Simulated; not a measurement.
# GdB2Rh3: parallel and opposed starts, part 2 of 2

Aim: find out whether GdB2Rh3 carries moments, and which collinear order costs least.

Plane-wave spin-polarised DFT; first run at PBE with U = 6 eV on Gd f; each input names its own settings.

So far, largest site moment (μB): step 2 (order 1, typed as ferro +) 7.13; step 3 (start 2: antiferro q=(0,1/2,0) +−) 7.11.

### 4. Run 3 (antiferro q=(0,1/2,1/2) +−)

Level of this step: PBE with U = 6 eV on Gd f; plane-wave spin-polarised DFT, collinear, PAW, self-consistent single point; PAW set soft_1.

The density is converged from the given moments; the state reached depends on that start.

This order needs a doubled cell of 12 atoms.

This run holds the same structure in another cell (c 3.112 → 6.235 Å, α 90.0 → 29.9°, β 90.0 → 115.7°).

File input.yaml:

```yaml
crystal:
  lattice:
    - [5.403, 0.0, 0.0]
    - [-5.403, 9.3582705132, 0.0]
    - [-2.7015, 4.6791352566, 3.112]
  atoms:
    - { symbol: Gd, position: [0.0, 0.0, 0.0], spin: 7.0 }
    - { symbol: Gd, position: [0.0, 0.5, 0.0], spin: -7.0 }
    - { symbol: B, position: [0.3333333333, 0.3333333334, 0.0] }
    - { symbol: B, position: [0.3333333333, 0.8333333333, 0.0] }
    - { symbol: B, position: [0.6666666667, 0.1666666666, 0.0] }
    - { symbol: B, position: [0.6666666667, 0.6666666666, 0.0] }
    - { symbol: Rh, position: [0.5, 0.75, 0.5] }
    - { symbol: Rh, position: [0.5, 0.25, 0.5] }
    - { symbol: Rh, position: [0.5, 0.0, 0.5] }
    - { symbol: Rh, position: [0.5, 0.5, 0.5] }
    - { symbol: Rh, position: [0.0, 0.0, 0.5] }
    - { symbol: Rh, position: [0.0, 0.5, 0.5] }
magnetization:
  spin_polarized: true
kpoints:
  mp_grid: { grid: [10, 5, 10] }
hamiltonian:
  xc: pbe
  hubbard:
    sites: [{ species: Gd, l: f, u_eff: 6.0 }]
    projectors: ortho-atomic
  pseudopotentials: { kind: paw, paw: { folder: soft_1 } }
scf:
  occupations: { method: fermi_dirac, width: 0.05 }
  lower_state_search: "off"
checkpoint:
  write: ground.run
  compress: false
  write_wavefunctions: false
  write_every: 100000
```

The run is started by

```
$ dft run input.yaml --threads 8 --pin off --max-ram 15360MiB --backend cpu --events-out ev --progress --plain --runs-dir out
```

Numbers of over 12 decimals in the logs are rounded to 6 here.

The log of the run:

```text
[...]
Crystal: 12 atoms, lattice volume = 157.351 Å³
Basis set: ecut = 420 eV, 3109 PW (Γ)
Bands: 99, of which v1, the nominal top of the filled ones, is band 75 counted from 1 (74 counted from 0)
Symmetry: 8 space group operations
[...]
k-points: 93 of 500
[...]
Starting moments: Σ|m| = 14 μB on 2 of 12 sites
[...]
Free energy (F): -57714.481931 eV
[...]
Internal energy: -57714.444315 eV  (E = F + TS)
E sigma→0 (E₀):  -57714.463123 eV
Entropy (-TS):   -0.037616 eV (-3.135 meV/atom)
Fermi energy:    18.911522 eV
[...]
Occupation matrices written to <dir>
[key lines of the parts left out:]
SCF converged after 13 iterations
Magnetization: 0.0000 μB (75.0000 up, 75.0000 down)
```

Elapsed: 38 s, on 8 threads of Intel Xeon at 2.70GHz, shared host; peak memory 2.9 GiB; 4.5 min of CPU time.

Site moment by atom:

```
atom  site moment (μB)
 Gd1              7.06
 Gd2             -7.06
  B3              0.00
  B4              0.00
  B5              0.00
  B6              0.00
 Rh7              0.00
 Rh8              0.00
 Rh9              0.00
Rh10              0.00
Rh11              0.00
Rh12              0.00
```

The run ends antiferromagnetic, with moments up to 7.06 μB, 3.17 meV an atom above the first run in free energy.

### 5. Start 4: antiferro q=(0,0,1/2) +−

The density is converged from the given moments; the state reached depends on that start.

The cell is doubled to 12 atoms to hold this order.

This run holds the same structure in another cell (b 10.806 → 5.403 Å, α 29.9 → 90.0°, β 115.7 → 90.0°).

input.yaml, the sections that differ from step 4:

```yaml
crystal:
  lattice:
    - [5.403, 0.0, 0.0]
    - [-2.7015, 4.6791352566, 0.0]
    - [0.0, 0.0, 6.224]
  atoms:
    - { symbol: Gd, position: [0.0, 0.0, 0.0], spin: 7.0 }
    - { symbol: Gd, position: [0.0, 0.0, 0.5], spin: -7.0 }
    - { symbol: B, position: [0.3333333333, 0.6666666667, 0.0] }
    - { symbol: B, position: [0.3333333333, 0.6666666667, 0.5] }
    - { symbol: B, position: [0.6666666667, 0.3333333333, 0.0] }
    - { symbol: B, position: [0.6666666667, 0.3333333333, 0.5] }
    - { symbol: Rh, position: [0.5, 0.0, 0.25] }
    - { symbol: Rh, position: [0.5, 0.0, 0.75] }
    - { symbol: Rh, position: [0.5, 0.5, 0.25] }
    - { symbol: Rh, position: [0.5, 0.5, 0.75] }
    - { symbol: Rh, position: [0.0, 0.5, 0.25] }
    - { symbol: Rh, position: [0.0, 0.5, 0.75] }
kpoints:
  mp_grid: { grid: [10, 10, 5] }
# magnetization, hamiltonian, scf, checkpoint: as in step 4
```

The log of the run:

```text
[...]
Crystal: 12 atoms, lattice volume = 157.351 Å³
Basis set: ecut = 420 eV, 3051 PW (Γ)
Bands: 99, of which v1, the nominal top of the filled ones, is band 75 counted from 1 (74 counted from 0)
Symmetry: 24 space group operations
[...]
k-points: 42 of 500
[...]
Starting moments: Σ|m| = 14 μB on 2 of 12 sites
[...]
Free energy (F): -57714.479814 eV
[...]
Internal energy: -57714.442002 eV  (E = F + TS)
E sigma→0 (E₀):  -57714.460908 eV
Entropy (-TS):   -0.037811 eV (-3.151 meV/atom)
Fermi energy:    18.914231 eV
[...]
Occupation matrices written to <dir>
[key lines of the parts left out:]
SCF converged after 13 iterations
Magnetization: -0.0000 μB (75.0000 up, 75.0000 down)
```

Wall time 16 s (8 threads); peak memory 1.8 GiB.

The run ends antiferromagnetic, with moments up to 7.06 μB, 3.34 meV an atom above the first run in free energy.

### 6. Ranking

Lowest of the starts tried; no proof of the ground state. Ranking, by row:

```
               typed order        final state  order kept  energy over the lowest (meV an atom)  energy (meV a magnetic atom)  largest moment (μB)  net moment (μB a cell)  atoms
                   ferro +      ferromagnetic         yes                                     0                             0                7.134                    7.16      6
  antiferro q=(0,1/2,0) +-  antiferromagnetic         yes                                 1.218                         7.306                7.114                       0     12
antiferro q=(0,1/2,1/2) +-  antiferromagnetic         yes                                 3.167                            19                7.063                       0     12
  antiferro q=(0,0,1/2) +-  antiferromagnetic         yes                                 3.343                         20.06                7.061                       0     12
```

### 7. Check by the couplings

Couplings from a run on the lowest state (constrained moments), the nearest shells, then any above a tenth of the largest J:

```
 pair  distance (Å)  mean J (meV)  range within the shell (meV)
Gd–Gd          3.11          3.66                             0
Gd–Gd          5.40         0.327                             0
Gd–Gd          6.22         0.928                             0
Gd–Gd          6.24         0.215                             0
Gd–Gd          8.24       0.00972                             0
Gd–Gd          9.34         0.336                             0
Gd–Gd          9.36        0.0360                             0
Gd–Gd          9.86        0.0166                             0
```

With E = −Σ J e·e over ordered pairs, summed pair by pair out to 10.81 Å, the orders cost (meV a magnetic atom):

```
               typed order  self-consistent  from the couplings
                   ferro +              0.0                 0.0
  antiferro q=(0,1/2,0) +-              7.3                 7.0
antiferro q=(0,1/2,1/2) +-             19.0                21.0
  antiferro q=(0,0,1/2) +-             20.1                21.8
```

### 8. Results

* lowest state found: ferromagnetic (typed ferro +)
* largest site moment in that state: 7.13 μB
* net moment a cell in that state: 7.16 μB
* next state: antiferromagnetic, 7.31 meV a magnetic atom higher

In words: Of the runs that finished, the ferromagnetic state from the start «ferro +» lies lowest, with moments up to 7.13 μB, 7.3 meV a magnetic atom below the next, an antiferromagnetic state. The moments on Gd change by no more than 2 % between the orders, so they keep their size. The couplings rank the orders as the self-consistent runs do; the largest miss is 1.99 meV, on an order at 19.0 meV.

Caveats: Only free energies at a smearing of 0.05 eV are compared; with states at the Fermi level the differences shift at zero width. Only 4 distinct end states were reached, which is no proof of the ground state: further patterns and wavevectors are not in the ranking. The cell is a database entry; whether it is the phase that this substance takes at low temperature was not checked, so the results belong to this structure alone. The program's own search for lower states was off in the run that this rests on. The 4f shell is half filled, so it carries no orbital moment to first order.

[Logs and program files are shortened in this print: banners, set-up blocks, solver, clock and traceback lines can be left out without a mark of their own.]

[Logs are printed without paths, hosts, clocks, repeated set-up lines and the standing remarks that a program may print on its own settings, such as how far it seeks lower states.]

[Hosts, paths, dates, database ids (printed as entryN), source tags and the programs' standing remarks are cut or masked in the printed files.]

[Where a cell is said to come from a database of computed structures, the database is the Materials Project.]
